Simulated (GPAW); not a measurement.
# GaP (R-3m): G0W0 with GPAW, start to end

Wanted: ground state, empty states, screening and self-energy for GaP (R-3m).

Program: GPAW 26.7.0. Level of theory: LDA and many-body steps on it, plane waves. Results are calculated unless marked as measured.

This is a report of a sequence of runs, with most program output left out.

### 1. The starting structure

The structure is trigonal, space group R-3m (No. 166). The conventional cell has a = 3.886 Å, b = 3.886 Å, c = 19.292 Å, α = 90.00°, β = 90.00°, γ = 120.00°. Nearest to Ga lie 3 P at 2.40 Å and 1 Ga at 2.49 Å. Nearest to P lie 1 P at 2.21 Å and 3 Ga at 2.40 Å. Farther neighbours are not listed.

Coordinates:

```cif
data_structure
_symmetry_space_group_name_H-M 'P 1'
_symmetry_Int_Tables_number 1
_cell_length_a 6.8110
_cell_length_b 6.8110
_cell_length_c 6.8110
_cell_angle_alpha 33.151
_cell_angle_beta 33.151
_cell_angle_gamma 33.151
_cell_volume 84.10
loop_
_atom_site_label
_atom_site_type_symbol
_atom_site_fract_x
_atom_site_fract_y
_atom_site_fract_z
_atom_site_occupancy
Ga1 Ga 0.43537 0.43537 0.43537 1
Ga2 Ga 0.56463 0.56463 0.56463 1
P3 P 0.05739 0.05739 0.05739 1
P4 P 0.94261 0.94261 0.94261 1
```

The cell and positions are those that the Materials Project relaxed with its own functionals (PBE, PBE+U or r2SCAN), kept fixed. This is not the form that GaP usually takes at ambient conditions.

### 2. Ground state

This step: GPAW 26.7.0; DFT, LDA, plane waves, PAW.

The ground-state density comes first.

run.py reads:

```python
import json
import numpy as np
from gpaw.mpi import world
from ase import Atoms
from gpaw import GPAW, PW, FermiDirac

atoms = Atoms(['Ga', 'Ga', 'P', 'P'],
    cell=[[1.9430151755, 1.1218003346, 6.4308101003],
      [-1.9430151755, 1.1218003346, 6.4308101003],
      [0.0000000000, -2.2436006692, 6.4308101003]],
    scaled_positions=[[0.4353720000, 0.4353720000, 0.4353720000],
      [0.5646280000, 0.5646280000, 0.5646280000],
      [0.0573890000, 0.0573890000, 0.0573890000],
      [0.9426110000, 0.9426110000, 0.9426110000]],
    pbc=(True, True, True))
calc = GPAW(mode=PW(450),
    xc='LDA',
    kpts={'size': (8, 8, 8), 'gamma': True},
    occupations=FermiDirac(0.001),
    nbands=-8,
    convergence={'density': 1e-6, 'bands': -3},
    maxiter=100,
    txt='gs.txt')
atoms.calc = calc
res = {'energy': atoms.get_potential_energy()}
kpts = calc.get_ibz_k_points()
res['kpts'] = kpts
res['eigenvalues'] = [calc.get_eigenvalues(kpt=k) for k in range(len(kpts))]
res['n_electrons'] = calc.get_number_of_electrons()
calc.write('gs.gpw')

if world.rank == 0:
    with open('result.json', 'w') as f:
        json.dump(res, f, default=lambda x: x.tolist())
```

Started as:

```
> mpirun -n 4 gpaw python run.py
```

The job ended after 21 s (4 MPI ranks of Arm Neoverse V2, shared host; peak memory 0.84 GiB; 83 s of CPU time).

This step gave:

| Item | Value |
| --- | --- |
| total energy | -20.20 eV |
| gap | 0.7240 eV |
| k of the valence top | 0, 0, 0 |
| k of the conduction bottom | 0.5, 0.5, 0 |
| least direct gap | 0.9919 eV |

The gap is indirect, with the least direct gap 0.27 eV higher.

### 3. Empty states on the mesh, 4×4×4 mesh, 110 bands

The sums over transitions need many empty states on a uniform mesh; this step solves for them.

run.py reads:

```python
import json
import numpy as np
from gpaw.mpi import world
from gpaw import GPAW

calc = GPAW('gs.gpw').fixed_density(kpts={'size': (4, 4, 4), 'gamma': True},
    nbands=128,
    convergence={'bands': 110},
    txt='nscf.txt')
calc.write('full.gpw', mode='all')
res = {}
kpts = calc.get_ibz_k_points()
res['kpts'] = kpts
res['eigenvalues'] = [calc.get_eigenvalues(kpt=k) for k in range(len(kpts))]
res['n_electrons'] = calc.get_number_of_electrons()

if world.rank == 0:
    with open('result.json', 'w') as f:
        json.dump(res, f, default=lambda x: x.tolist())
```

Started as:

```
> mpirun -n 4 gpaw python run.py
```

Elapsed: 49 s, on 4 MPI ranks; peak memory 0.91 GiB.

Numbers from this step:

* gap: 0.7240 eV
* k of the valence top: 0, 0, 0
* k of the conduction bottom: 0.5, 0.5, 0
* least direct gap: 0.9930 eV
* k points computed: 13
* lowest point of the top converged band, above the valence top: 54.5876 eV

On this mesh the gap is 0.724 eV.

### 4. Screening and self-energy, 4×4×4 mesh, 100 bands, screening to 65 eV

G0W0 replaces the xc potential by the self-energy, built once from these orbitals. Only a window of levels is corrected, while the sums run over the empty bands that the input names.

This step: G0W0 on LDA, plane waves, PAW.

run.py reads:

```python
import json
import numpy as np
from gpaw.mpi import world
from gpaw.response.g0w0 import G0W0

gw = G0W0('full.gpw',
    filename='gw',
    kpts=[0, 10],
    bands=(6, 10),
    ecut=65,
    nbands=100,
    integrate_gamma='WS',
    ppa=True)
gw.calculate()
res = {mode: {k: v for k, v in r.items() if k != 'sigma_eskwn'}
       for mode, r in gw.all_results.items()}

if world.rank == 0:
    with open('result.json', 'w') as f:
        json.dump(res, f, default=lambda x: x.tolist())
```

Started as:

```
> mpirun -n 4 gpaw python run.py
```

It took 89 s on 4 MPI ranks; peak memory 1.5 GiB.

This step gave:

```yaml
g0w0_gap_on_the_points_computed: 1.172 eV
least_direct_g0w0_gap_on_the_computed_points: 1.629 eV
z_at_the_valence_top: 0.7762
z_at_the_conduction_bottom: 0.7897
starting_gap_on_the_mesh: 0.7240 eV
k_of_the_valence_top: 0, 0, 0
k_of_the_conduction_bottom: 0.5, 0.5, 0
```

The gap on the mesh goes from 0.72 eV to 1.17 eV, a correction of +0.45 eV.

Limits: finite bands, cutoff and mesh; no spin-orbit coupling. v1 is the top filled band, c1 the lowest empty one. Levels before and after the correction, in eV, zero at the valence-band top of each column:

|  | conduction bottom | valence top |
| --- | --- | --- |
| Kohn-Sham | 0.72 | 0.00 |
| G0W0 | 1.17 | 0.00 |

|  | level | energy (eV) |
| --- | --- | --- |
| Kohn-Sham | Γ v2-v1 | 0.000 |
| Kohn-Sham | Γ c1 | 0.993 |
| Kohn-Sham | Γ c2 | 1.373 |
| Kohn-Sham | (0.5 0.5 0) v2 | -1.206 |
| Kohn-Sham | (0.5 0.5 0) v1 | -0.495 |
| Kohn-Sham | (0.5 0.5 0) c1 | 0.724 |
| Kohn-Sham | (0.5 0.5 0) c2 | 1.371 |
| G0W0 | Γ v2-v1 | 0.000 |
| G0W0 | Γ c1 | 1.711 |
| G0W0 | Γ c2 | 2.508 |
| G0W0 | (0.5 0.5 0) v2 | -1.250 |
| G0W0 | (0.5 0.5 0) v1 | -0.457 |
| G0W0 | (0.5 0.5 0) c1 | 1.172 |
| G0W0 | (0.5 0.5 0) c2 | 1.841 |

### 5. Where the time went

Times are wall times on 4 MPI ranks of Arm Neoverse V2, shared host, good to a factor of about two.

| step | time | share | memory (GiB) |
| --- | --- | --- | --- |
| ground state | 21 s | 13 % | 0.84 |
| empty states on the mesh | 49 s | 31 % | 0.91 |
| screening and self-energy | 89 s | 56 % | 1.5 |

### 6. Outcome

* LDA gap: 0.72 eV, indirect
* G0W0 gap on the mesh: 1.17 eV
* GW settings: 4×4×4 mesh, 100 bands, screening to 65 eV, Godby-Needs plasmon pole
* known limits: not at the basis limit; no spin-orbit coupling

What this shows: G0W0 moves the gap on the mesh from 0.72 eV to 1.17 eV (+0.45 eV), with Z of 0.78 and 0.79 at the edges. Only 2 of the mesh's irreducible points were corrected, so a valley elsewhere could overtake. The dearest step here is «screening and self-energy». Bands and cutoff are finite, so the gap is not at the basis limit. The miss can reach some tenths of an eV and take either sign; the mesh is an error of its own. These stock PAW sets were not made for GW; the filled d or f shell of Ga lies in the frozen core, which bears on start and correction. In the G0W0 run levels were corrected at 2 k points alone, so a gap called «on the mesh» is the least over those, and an edge elsewhere would be missed. The many-body steps are scalar-relativistic: spin-orbit coupling is not in them.

[Paths, hosts, dates, memory and timing lines, banners, echoed tables and standing remarks are left out of the program output.]

[Logs are printed without paths, hosts, clocks, repeated set-up lines and the standing remarks that a program may print on its own settings, such as how far it seeks lower states.]

[Runs of the session that timed out or met a known fault of the program may be left out.]

[Hosts, paths, dates, database ids (printed as entryN), source tags and the programs' standing remarks are cut or masked in the printed files.]
